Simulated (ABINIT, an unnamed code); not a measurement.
# A GW chain in ABINIT: GaN (F-43m), part 2 of 3

Wanted: ground state, empty states, screening and self-energy for GaN (F-43m).

ABINIT 10.8.3.22 (patched build); LDA and many-body steps on it, plane waves. Known limits of the many-body steps: not at the basis limit; exchange with frozen shells missing; no spin-orbit coupling; coarse k mesh.

So far. Step 2 (Ground state): The gap is direct, at Γ.

## (3) Bands along the symmetry lines

Level of this step: DFT, LDA, plane waves, norm-conserving pseudopotentials (ABINIT).

The cheap functional maps the bands first; the places of the edges decide which points the dearer methods must see.

run.abi reads:

```
acell 3*1.0 Angstrom
rprim 
  0.000000000000 2.253500607500 2.253500607500
  2.253500607500 0.000000000000 2.253500607500
  2.253500607500 2.253500607500 0.000000000000
ntypat 2
znucl 31 7
natom 2
typat 1 2
xred 
  0.000000000000 0.000000000000 0.000000000000
  0.750000000000 0.750000000000 0.750000000000
pp_dirpath "pseudos"
pseudos "Ga.upf, N.upf"
ecut 36
iscf -2
irdden 1
kptopt 0
nkpt 50
kpt 
  0.00000000 0.00000000 0.00000000
  -0.06250000 -0.06250000 0.00000000
  -0.12500000 -0.12500000 0.00000000
  -0.18750000 -0.18750000 0.00000000
  -0.25000000 -0.25000000 0.00000000
  -0.31250000 -0.31250000 0.00000000
  -0.37500000 -0.37500000 0.00000000
  -0.43750000 -0.43750000 0.00000000
  -0.50000000 -0.50000000 0.00000000
  -0.48437500 -0.48437500 0.03125000
  -0.46875000 -0.46875000 0.06250000
  -0.45312500 -0.45312500 0.09375000
  -0.43750000 -0.43750000 0.12500000
  -0.42187500 -0.42187500 0.15625000
  -0.40625000 -0.40625000 0.18750000
  -0.39062500 -0.39062500 0.21875000
  -0.37500000 -0.37500000 0.25000000
  -0.37500000 0.00000000 0.37500000
  -0.32812500 0.00000000 0.32812500
  -0.28125000 0.00000000 0.28125000
  -0.23437500 0.00000000 0.23437500
  -0.18750000 0.00000000 0.18750000
  -0.14062500 0.00000000 0.14062500
  -0.09375000 0.00000000 0.09375000
  -0.04687500 0.00000000 0.04687500
  0.00000000 0.00000000 0.00000000
  0.00000000 0.00000000 0.06250000
  0.00000000 0.00000000 0.12500000
  0.00000000 0.00000000 0.18750000
  0.00000000 0.00000000 0.25000000
  0.00000000 0.00000000 0.31250000
  0.00000000 0.00000000 0.37500000
  0.00000000 0.00000000 0.43750000
  0.00000000 0.00000000 0.50000000
  -0.06250000 -0.03125000 0.46875000
  -0.12500000 -0.06250000 0.43750000
  -0.18750000 -0.09375000 0.40625000
  -0.25000000 -0.12500000 0.37500000
  -0.31250000 -0.15625000 0.34375000
  -0.37500000 -0.18750000 0.31250000
  -0.43750000 -0.21875000 0.28125000
  -0.50000000 -0.25000000 0.25000000
  -0.50000000 -0.28125000 0.21875000
  -0.50000000 -0.31250000 0.18750000
  -0.50000000 -0.34375000 0.15625000
  -0.50000000 -0.37500000 0.12500000
  -0.50000000 -0.40625000 0.09375000
  -0.50000000 -0.43750000 0.06250000
  -0.50000000 -0.46875000 0.03125000
  -0.50000000 -0.50000000 0.00000000
istwfk *1
nband 16
nbdbuf 2
tolwfr 1e-08
nstep 40
prtwf 0
prtvol 0
indata_prefix "in"
outdata_prefix "out"
tmpdata_prefix "tmp"
```

Run with:

```sh
$ abinit run.abi > log
```

Numbers of over 12 decimals in the logs are rounded to 6 here.

What it wrote:

```text
.Version 10.8.3.22 of ABINIT. v10.8.2 released Aug 2026.

 Symmetries : space group F-4 3 m (#216); Bravais cF (face-center cubic)
[... echo of the input left out ...]
== DATASET  1 ==================================================================
-   mpi_nproc: 1, omp_nthreads: -1 (-1 if OMP is not activated)

--- !DatasetInfo
iteration_state: {dtset: 1, }
dimensions: {natom: 2, nkpt: 50, mband: 16, nsppol: 1, nspinor: 1, nspden: 1, mpw: 1639, }
cutoff_energies: {ecut:  36.0, pawecutdg:  -1.0, }
electrons: {nelect:   1.80000000E+01, charge:   0.00000000E+00, occopt:   1.00000000E+00, tsmear:   1.00000000E-02, }

 Real(R)+Recip(G) space primitive vectors, cartesian coordinates (Bohr,Bohr^-1):
 R(1)=  0.0000000  4.2584990  4.2584990  G(1)= -0.1174123  0.1174123  0.1174123
 R(2)=  4.2584990  0.0000000  4.2584990  G(2)=  0.1174123 -0.1174123  0.1174123
 R(3)=  4.2584990  4.2584990  0.0000000  G(3)=  0.1174123  0.1174123 -0.1174123
 Unit cell volume ucvol=  1.5445417E+02 bohr^3
 Angles (23,13,12)=  6.00000000E+01  6.00000000E+01  6.00000000E+01 degrees

 getcut: wavevector=  0.0000  0.0000  0.0000  ngfft=  36  36  36
         ecut(hartree)=     36.000   => boxcut(ratio)=   2.21317

 getcut : COMMENT -
  Note that boxcut > 2.2 ; recall that boxcut=Gcut(box)/Gcut(sphere) = 2
  is sufficient for exact treatment of convolution.
  Such a large boxcut is a waste : you could raise ecut
  e.g. ecut=   44.083054 Hartrees makes boxcut=2

--- Pseudopotential description ------------------------------------------------
- Ga Generated using ONCVPSP code by D. R. Hamann
- 31.00000  13.00000  180309                  znucl, zion, pspdat
12 -1012 2 -1 1858                            pspcod,pspxc,lmax,lloc,mmax
     nproj     2     2     2
  pspatm : epsatm=   24.58383104
         --- l  ekb(1:nproj) -->
             0    7.046673    1.171794
             1    6.542514    1.190586
             2   -8.404011   -2.823845
 pspatm: atomic psp has been read  and splines computed

- N Generated using ONCVPSP code by D. R. Hamann
-  7.00000   5.00000  180309                  znucl, zion, pspdat
12 -1012 1 -1 1058                            pspcod,pspxc,lmax,lloc,mmax
     nproj     2     2     0
  pspatm : epsatm=    5.30777321
         --- l  ekb(1:nproj) -->
[...]
pspatm: atomic psp has been read  and splines computed

--------------------------------------------------------------------------------

================================================================================
 prteigrs : about to open file out_EIG
 Non-SCF case, kpt    1 (  0.00000  0.00000  0.00000), residuals and eigenvalues=
  6.37E-09  1.76E-09  5.28E-09  7.79E-09  2.80E-09  5.11E-09  3.27E-09  5.34E-09
  9.40E-09  2.58E-09  1.51E-09  2.33E-09  8.12E-09  7.53E-09  6.27E-07  1.52E-06
 -3.9795E-01 -3.1915E-01 -3.1915E-01 -3.1915E-01 -3.0775E-01 -3.0775E-01
[...]
-3.9581E-01 -3.1875E-01 -3.1875E-01 -3.1857E-01 -3.0788E-01 -3.0763E-01
[...]
5.6015E-01  7.9351E-01  8.4305E-01  8.7888E-01
 Non-SCF case, kpt    3 ( -0.12500 -0.12500  0.00000), residuals and eigenvalues=
[...]
5.7356E-01  7.1336E-01  8.9444E-01  9.0885E-01
[...]
Non-SCF case, kpt   49 ( -0.50000 -0.46875  0.03125), residuals and eigenvalues=
[...]
Non-SCF case, kpt   50 ( -0.50000 -0.50000  0.00000), residuals and eigenvalues=
[...]
-3.6344E-01 -3.1619E-01 -3.0818E-01 -3.0818E-01 -3.0496E-01 -2.3688E-01
 -4.5961E-02  8.2036E-02  8.2036E-02  3.0301E-01  4.2100E-01  6.0533E-01
[...]
--- !ResultsGS
iteration_state: {dtset: 1, }
comment   : Summary of ground state results
lattice_vectors:
- [  0.0000000,   4.2584990,   4.2584990, ]
- [  4.2584990,   0.0000000,   4.2584990, ]
- [  4.2584990,   4.2584990,   0.0000000, ]
lattice_lengths: [   6.02243,    6.02243,    6.02243, ]
lattice_angles: [ 60.000,  60.000,  60.000, ] # degrees, (23, 13, 12)
lattice_volume:   1.5445417E+02
convergence: {deltae:  0.000E+00, res2:  0.000E+00, residm:  9.960E-09, diffor:  0.000E+00, }
etotal    :  -8.67733219E+01
entropy   :   0.00000000E+00
fermie    :   1.82122820E-01
cartesian_stress_tensor: null
pressure_GPa: null
xred      :
- [  0.0000E+00,   0.0000E+00,   0.0000E+00, Ga]
- [  7.5000E-01,   7.5000E-01,   7.5000E-01,  N]
cartesian_forces: null
force_length_stats: {min: null, max: null, mean: null, }

 Integrated electronic density in atomic spheres:
 ------------------------------------------------
 Atom  Sphere_radius  Integrated_density
[...]
================================================================================

 ----iterations are completed or convergence reached----

 Mean square residual over all n,k,spin=   51.810E-10; max=  99.600E-10
 reduced coordinates (array xred) for    2 atoms
       0.000000000000      0.000000000000      0.000000000000
       0.750000000000      0.750000000000      0.750000000000

 cartesian coordinates (angstrom) at end:
    1      0.000000     0.000000     0.000000
    2      3.380251     3.380251     3.380251
 length scales=  1.889726125908  1.889726125908  1.889726125908 bohr
              =  1.000000000000  1.000000000000  1.000000000000 angstroms
 prteigrs : about to open file out_EIG
 Eigenvalues (hartree) for nkpt=  50  k points:
 kpt#   1, nband= 16, wtk=  1.00000, kpt=  0.0000  0.0000  0.0000 (reduced coord)
[...]
kpt#   2, nband= 16, wtk=  1.00000, kpt= -0.0625 -0.0625  0.0000 (reduced coord)
[...]
kpt#   3, nband= 16, wtk=  1.00000, kpt= -0.1250 -0.1250  0.0000 (reduced coord)
[...]
kpt#  49, nband= 16, wtk=  1.00000, kpt= -0.5000 -0.4687  0.0313 (reduced coord)
[...]
kpt#  50, nband= 16, wtk=  1.00000, kpt= -0.5000 -0.5000  0.0000 (reduced coord)
  -0.36344   -0.31619   -0.30818   -0.30818   -0.30496   -0.23688   -0.04596    0.08204
   0.08204    0.30301    0.42100    0.60533    0.68746    0.68746    0.97701    1.10081

== END DATASET(S) ==============================================================
================================================================================

 -outvars: echo values of variables after computation  --------
            nband          16
             nkpt          50
          spgroup         216
 [... the other variables as echoed above ...]

 Calculation completed.
```

Numbers from this step:

```
gap                        : 1.770 eV
k of the valence top       : 0, 0, 0
k of the conduction bottom : 0, 0, 0
least direct gap           : 1.770 eV
```

The gap is 1.770 eV, as in the run before at this level.

The electronic bands at the labelled points (eV, zero at the top of the highest filled band):

```tsv
point	band 6	band 7	band 8	band 9	band 10	band 11	band 12	band 13
Γ	-13.33	0.00	0.00	0.00	1.77	10.16	10.16	10.16
halfway	-13.08	-3.42	-1.50	-1.50	4.54	7.24	11.49	11.83
X	-11.40	-6.21	-2.72	-2.72	3.29	6.50	11.52	13.75
halfway	-11.33	-6.11	-3.38	-2.58	3.88	6.96	11.39	13.41
U	-11.24	-5.94	-4.30	-2.19	4.92	7.72	10.89	12.68
jump to K	-11.24	-5.94	-4.30	-2.19	4.92	7.72	10.89	12.68
halfway	-12.91	-4.20	-2.15	-0.54	5.18	8.36	9.48	11.00
Γ	-13.33	0.00	0.00	0.00	1.77	10.16	10.16	10.16
halfway	-13.23	-3.86	-0.53	-0.53	4.04	8.64	10.62	10.62
L	-11.90	-7.11	-0.98	-0.98	4.56	8.61	10.24	10.24
halfway	-11.56	-6.48	-3.03	-1.79	6.53	6.93	9.94	11.56
W	-11.12	-5.77	-3.73	-3.68	6.14	8.23	10.18	10.94
halfway	-11.26	-6.02	-3.24	-3.21	4.51	7.32	11.28	12.13
X	-11.40	-6.21	-2.72	-2.72	3.29	6.50	11.52	13.75
```

The electronic bands as a text plot (rows in eV, shown from -8.0 to 7.8 only):

```
    7.4 |     ++        ++++++++                     + ++    +
    6.8 |       ++++++++    ++                        ++      +++
    6.1 |                     ++                     +  ++++
    5.5 |                  +    +                   +       +
    4.8 |     ++         ++                    +++++         +
    4.2 |    +  +++    ++        ++         +++               +
    3.5 |  ++      ++++            ++      +                   ++
    2.8 |                                ++
    2.2 | +                          +  +
    1.5 |+                            ++
    0.9 |
    0.2 |*                         ******
   -0.4 | ***                   ******  *******
   -1.1 |    *              **** **            *******
   -1.8 |  ** ****         *       **    **         * *
   -2.4 |    *    *********     *          *         * **
   -3.1 |             **      ** **                   *  *   ****
   -3.7 |     **        *   **              *          ******
   -4.4 |       **       ***    *
   -5.0 |         *           **             **
   -5.7 |          **    *****                          ******
   -6.4 |            ****                      *      **      ***
   -7.0 |                                       ******
   -7.7 |
         Γ           X  U|K            Γ         L        W     X
```

## (4) Empty states on the mesh, 4×4×4 mesh, 33 bands

The sums over transitions need many empty states on a uniform mesh; this step solves for them.

run.abi reads:

```
acell 3*1.0 Angstrom
rprim 
  0.000000000000 2.253500607500 2.253500607500
  2.253500607500 0.000000000000 2.253500607500
  2.253500607500 2.253500607500 0.000000000000
ntypat 2
znucl 31 7
natom 2
typat 1 2
xred 
  0.000000000000 0.000000000000 0.000000000000
  0.750000000000 0.750000000000 0.750000000000
pp_dirpath "pseudos"
pseudos "Ga.upf, N.upf"
ecut 36
ngkpt 4 4 4
nshiftk 1
shiftk 0 0 0
kptopt 1
chksymbreak 0
iscf -2
irdden 1
istwfk *1
nband 33
nbdbuf 4
tolwfr 1e-09
nstep 60
prtvol 0
indata_prefix "in"
outdata_prefix "out"
tmpdata_prefix "tmp"
```

Run with:

```sh
$ abinit run.abi > log
```

What it wrote:

```text
.Version 10.8.3.22 of ABINIT. v10.8.2 released Aug 2026.

 Symmetries : space group F-4 3 m (#216); Bravais cF (face-center cubic)
[... echo of the input left out ...]
== DATASET  1 ==================================================================
-   mpi_nproc: 1, omp_nthreads: -1 (-1 if OMP is not activated)

--- !DatasetInfo
iteration_state: {dtset: 1, }
dimensions: {natom: 2, nkpt: 8, mband: 33, nsppol: 1, nspinor: 1, nspden: 1, mpw: 1639, }
cutoff_energies: {ecut:  36.0, pawecutdg:  -1.0, }
electrons: {nelect:   1.80000000E+01, charge:   0.00000000E+00, occopt:   1.00000000E+00, tsmear:   1.00000000E-02, }

 Real(R)+Recip(G) space primitive vectors, cartesian coordinates (Bohr,Bohr^-1):
 R(1)=  0.0000000  4.2584990  4.2584990  G(1)= -0.1174123  0.1174123  0.1174123
 R(2)=  4.2584990  0.0000000  4.2584990  G(2)=  0.1174123 -0.1174123  0.1174123
 R(3)=  4.2584990  4.2584990  0.0000000  G(3)=  0.1174123  0.1174123 -0.1174123
 Unit cell volume ucvol=  1.5445417E+02 bohr^3
 Angles (23,13,12)=  6.00000000E+01  6.00000000E+01  6.00000000E+01 degrees

 getcut: wavevector=  0.0000  0.0000  0.0000  ngfft=  36  36  36
         ecut(hartree)=     36.000   => boxcut(ratio)=   2.21317

 getcut : COMMENT -
  Note that boxcut > 2.2 ; recall that boxcut=Gcut(box)/Gcut(sphere) = 2
  is sufficient for exact treatment of convolution.
  Such a large boxcut is a waste : you could raise ecut
  e.g. ecut=   44.083054 Hartrees makes boxcut=2

--- Pseudopotential description ------------------------------------------------
- Ga Generated using ONCVPSP code by D. R. Hamann
- 31.00000  13.00000  180309                  znucl, zion, pspdat
12 -1012 2 -1 1858                            pspcod,pspxc,lmax,lloc,mmax
     nproj     2     2     2
  pspatm : epsatm=   24.58383104
         --- l  ekb(1:nproj) -->
             0    7.046673    1.171794
             1    6.542514    1.190586
             2   -8.404011   -2.823845
 pspatm: atomic psp has been read  and splines computed

- N Generated using ONCVPSP code by D. R. Hamann
-  7.00000   5.00000  180309                  znucl, zion, pspdat
12 -1012 1 -1 1058                            pspcod,pspxc,lmax,lloc,mmax
     nproj     2     2     0
  pspatm : epsatm=    5.30777321
         --- l  ekb(1:nproj) -->
[...]
pspatm: atomic psp has been read  and splines computed

--------------------------------------------------------------------------------

================================================================================
 prteigrs : about to open file out_EIG
 Non-SCF case, kpt    1 (  0.00000  0.00000  0.00000), residuals and eigenvalues=
  1.09E-10  3.18E-10  2.69E-10  2.49E-10  2.84E-10  8.08E-10  1.33E-10  1.85E-10
  1.36E-10  3.35E-10  9.93E-11  2.05E-10  3.50E-10  7.16E-11  1.00E-10  3.05E-10
  6.34E-10  1.18E-10  3.06E-10  2.05E-10  1.71E-10  3.15E-10  8.36E-10  3.38E-10
[...]
9.81E-08
 -3.9795E-01 -3.1915E-01 -3.1915E-01 -3.1915E-01 -3.0775E-01 -3.0775E-01
  1.8212E-01  1.8212E-01  1.8212E-01  2.4715E-01  5.5535E-01  5.5535E-01
  5.5535E-01  8.1792E-01  8.6882E-01  8.6882E-01  8.6882E-01  9.0756E-01
  9.0756E-01  1.0111E+00  1.3773E+00  1.3773E+00  1.3773E+00  1.8634E+00
  1.8634E+00  1.8634E+00  1.8910E+00  1.8910E+00  1.8910E+00  1.9303E+00
[...]
prteigrs : prtvol=0 or 1, do not print more k-points.

--- !ResultsGS
iteration_state: {dtset: 1, }
comment   : Summary of ground state results
lattice_vectors:
- [  0.0000000,   4.2584990,   4.2584990, ]
- [  4.2584990,   0.0000000,   4.2584990, ]
- [  4.2584990,   4.2584990,   0.0000000, ]
lattice_lengths: [   6.02243,    6.02243,    6.02243, ]
lattice_angles: [ 60.000,  60.000,  60.000, ] # degrees, (23, 13, 12)
lattice_volume:   1.5445417E+02
convergence: {deltae:  0.000E+00, res2:  0.000E+00, residm:  9.925E-10, diffor:  0.000E+00, }
etotal    :  -8.67733219E+01
entropy   :   0.00000000E+00
fermie    :   1.82122820E-01
cartesian_stress_tensor: null
pressure_GPa: null
xred      :
- [  0.0000E+00,   0.0000E+00,   0.0000E+00, Ga]
- [  7.5000E-01,   7.5000E-01,   7.5000E-01,  N]
cartesian_forces: null
force_length_stats: {min: null, max: null, mean: null, }

 Integrated electronic density in atomic spheres:
 ------------------------------------------------
 Atom  Sphere_radius  Integrated_density
[...]
================================================================================

 ----iterations are completed or convergence reached----

 Mean square residual over all n,k,spin=   45.090E-11; max=  99.254E-11
 reduced coordinates (array xred) for    2 atoms
       0.000000000000      0.000000000000      0.000000000000
       0.750000000000      0.750000000000      0.750000000000

 cartesian coordinates (angstrom) at end:
    1      0.000000     0.000000     0.000000
    2      3.380251     3.380251     3.380251
 length scales=  1.889726125908  1.889726125908  1.889726125908 bohr
              =  1.000000000000  1.000000000000  1.000000000000 angstroms
 prteigrs : about to open file out_EIG
 Eigenvalues (hartree) for nkpt=   8  k points:
 kpt#   1, nband= 33, wtk=  0.01563, kpt=  0.0000  0.0000  0.0000 (reduced coord)
[...]
0.86882    0.90756    0.90756    1.01107    1.37734    1.37734    1.37734    1.86336
   1.86336    1.86336    1.89097    1.89097    1.89097    1.93033    1.93033    2.16424
   2.33038
 prteigrs : prtvol=0 or 1, do not print more k-points.

== END DATASET(S) ==============================================================
================================================================================

 -outvars: echo values of variables after computation  --------
            nband          33
             nkpt           8
          spgroup         216
 [... the other variables as echoed above ...]

 Calculation completed.
```

Numbers from this step:

| Quantity | Value |
| --- | --- |
| gap | 1.770 eV |
| k of the valence top | 0, 0, 0 |
| k of the conduction bottom | 0, 0, 0 |
| least direct gap | 1.770 eV |
| k points computed | 8 |
| lowest point of the top converged band, above the valence top | 41.75 eV |

On this mesh the gap is 1.770 eV.

## (5) Screening, 4×4×4 mesh, 29 bands, screening to 119.7 eV

The RPA dielectric matrix is built and inverted for each q.

This step: RPA screening on LDA, plane waves, norm-conserving pseudopotentials.

Changes to run.abi since step 4:

```diff
@@ -20,10 +20,11 @@
 chksymbreak 0
-iscf -2
-irdden 1
 istwfk *1
-nband 33
-nbdbuf 4
-tolwfr 1e-09
-nstep 60
-prtvol 0
+occopt 1
+irdwfk 1
+optdriver 3
+nband 29
+ecuteps 4.4
+inclvkb 2
+awtr 1
+symchi 1
 indata_prefix "in"
```

Run with:

```sh
$ abinit run.abi > log
```

What it wrote:

```text
.Version 10.8.3.22 of ABINIT. v10.8.2 released Aug 2026.

 Symmetries : space group F-4 3 m (#216); Bravais cF (face-center cubic)
[... echo of the input left out ...]
== DATASET  1 ==================================================================
-   mpi_nproc: 1, omp_nthreads: -1 (-1 if OMP is not activated)

--- !DatasetInfo
iteration_state: {dtset: 1, }
dimensions: {natom: 2, nkpt: 8, mband: 29, nsppol: 1, nspinor: 1, nspden: 1, mpw: 1639, }
cutoff_energies: {ecut:  36.0, pawecutdg:  -1.0, }
electrons: {nelect:   1.80000000E+01, charge:   0.00000000E+00, occopt:   1.00000000E+00, tsmear:   1.00000000E-02, }

 SCREENING: Calculation of the susceptibility and dielectric matrices

 Based on a program developped by R.W. Godby, V. Olevano, G. Onida, and L. Reining.
 Incorporated in ABINIT by V. Olevano, G.-M. Rignanese, and M. Torrent.
.Using double precision arithmetic ; gwpc =  8

[... cell and pseudopotentials left out ...]
--------------------------------------------------------------------------------

 ==== K-mesh for the wavefunctions ====
 Number of points in the irreducible wedge :     8
[... list of points left out ...]
 Together with 24 symmetry operations and time-reversal symmetry
 yields    64 points in the full Brillouin Zone.

 ==== Q-mesh for the screening function ====
 Number of points in the irreducible wedge :     8
[... list of points left out ...]
 Together with 24 symmetry operations and time-reversal symmetry
 yields    64 points in the full Brillouin Zone.

 setmesh: FFT mesh size selected  =    24x   24x   24
          total number of points  =        13824

 vcoul_init : cutoff-mode = AUXILIARY_FUNCTION
 q-points for optical limit:   1
     1)      0.000010    0.000020    0.000030

- screening: taking advantage of time-reversal symmetry
- Maximum band index for partially occupied states nbvw = 9
- Remaining bands to be divided among processors   nbcw = 20
- Number of bands treated by each node ~20

 Number of electrons calculated from density =   18.0000; Expected =   18.0000
 average of density, n =  0.116539
 r_s =    1.2700
 omega_plasma =   32.9300 [eV]

 calculating chi0 at frequencies [eV] :
  1    0.000000E+00    0.000000E+00
  2    0.000000E+00    3.293002E+01

--------------------------------------------------------------------------------
  q-point number  1        q = ( 0.000000, 0.000000, 0.000000) [r.l.u.]
--------------------------------------------------------------------------------
[... chi0 elements left out ...]
 For q-point:  0.000010 0.000020 0.000030
  dielectric constant =   9.3630
  dielectric constant without local fields =   9.9376

  Average fulfillment of the sum rule on Im[epsilon] for q-point    1 :     29.15  [%]
[... wings left out ...]
  q-point number  2        q = ( 0.250000, 0.000000, 0.000000) [r.l.u.]
--------------------------------------------------------------------------------
[... chi0 elements left out ...]
  Average fulfillment of the sum rule on Im[epsilon] for q-point    2 :     48.20  [%]

 [... 6 further q-points ...]
```

This step gave:

- ε∞ with local fields, on this mesh, along the program's q direction: 9.363
- the same without local fields: 9.938
- plasma frequency: 32.93 eV
- plane waves in the screening matrix: 65

Local fields lower ε∞ by 6 %. On a Γ-centred mesh this coarse the value itself is usually too large, while a short band sum pulls it down.

[end of part 2 of 3]

[Paths, hosts, dates, memory and timing lines, banners, echoed tables and standing remarks are left out of the program output.]

[Logs are printed without paths, hosts, clocks, repeated set-up lines and the standing remarks that a program may print on its own settings, such as how far it seeks lower states.]

[Runs of the session that timed out or met a known fault of the program may be left out.]

[Hosts, paths, dates, database ids (printed as entryN), source tags and the programs' standing remarks are cut or masked in the printed files.]

[G0W0 gaps are taken among the corrected bands and points alone; a level outside them can change the order at an edge.]

[Where the unnamed code stands beside ABINIT at settings called matched, ABINIT's density can come from a denser mesh and the files from another edition; pairs whose starting gaps differed by over 0.03 eV were left out, so agreement reads better than it is.]
